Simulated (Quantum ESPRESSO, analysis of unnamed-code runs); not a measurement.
Records of electronic-structure calculations.

## Vibrations at B_Al in AlN (P6_3mc) from displaced atoms (Quantum ESPRESSO)

The cell holds 72 atoms: 35 Al, 36 N and 1 B. Cell: a = 9.385 Å, b = 9.385 Å, c = 10.031 Å, α = 90.0°, β = 90.0°, γ = 120.0°. It derives from AlN. Nearest the centre at fractional (0.444, 0.556, 0.500): B34 at 0.04 Å, N35 at 1.68 Å, N43 at 1.69 Å, N40 at 1.69 Å, N11 at 1.69 Å, Al37 at 3.01 Å, Al45 at 3.02 Å, Al13 at 3.02 Å.

```
method               : Quantum ESPRESSO plane-wave DFT, PBE, PseudoDojo 0.4.1 SR PBE standard potentials; relaxation of all atoms of a defect supercell at fixed charge in a uniform background (and 2 further levels or steps)
program              : Quantum ESPRESSO 7.5 and analysis of the unnamed code runs 0.2.0
settings of one run  : cutoff 1142.88 eV, 152 bands, potential files N: N.upf, B: B.upf, Al: Al.upf, valence N: 5.0, B: 3.0, Al: 3.0 e, potential kinds N: nc, B: nc, Al: nc
cost                 : 31 runs, 29 min in all on 4 MPI ranks of Arm Neoverse V2, shared host (the runs of this entry)
notes                : Limits: harmonic modes at zero temperature, one cell at the zone centre, and PBE’s own bond lengths, which move frequencies by a few per cent; hydrogen in a bridge or a short hydrogen bond is strongly anharmonic, and modes on the outer displaced atoms depend on the cut.
atoms displaced      : 5
highest modes        : 736, 732 (2 modes), 667, 620 (2 modes) cm⁻¹
highest mode lies on : B34, share 0.56
```

The highest mode lies at 736 cm⁻¹, with a share of 0.56 on B34. In the relaxed cell the nearest neighbours of B34 are N40 at 1.66 Å, N11 at 1.70 Å and N35 at 1.70 Å.

[Logs are printed without paths, hosts, clocks, repeated set-up lines and the standing remarks that a program may print on its own settings, such as how far it seeks lower states.]

[Hosts, paths, dates, database ids (printed as entryN), source tags and the programs' standing remarks are cut or masked in the printed files.]
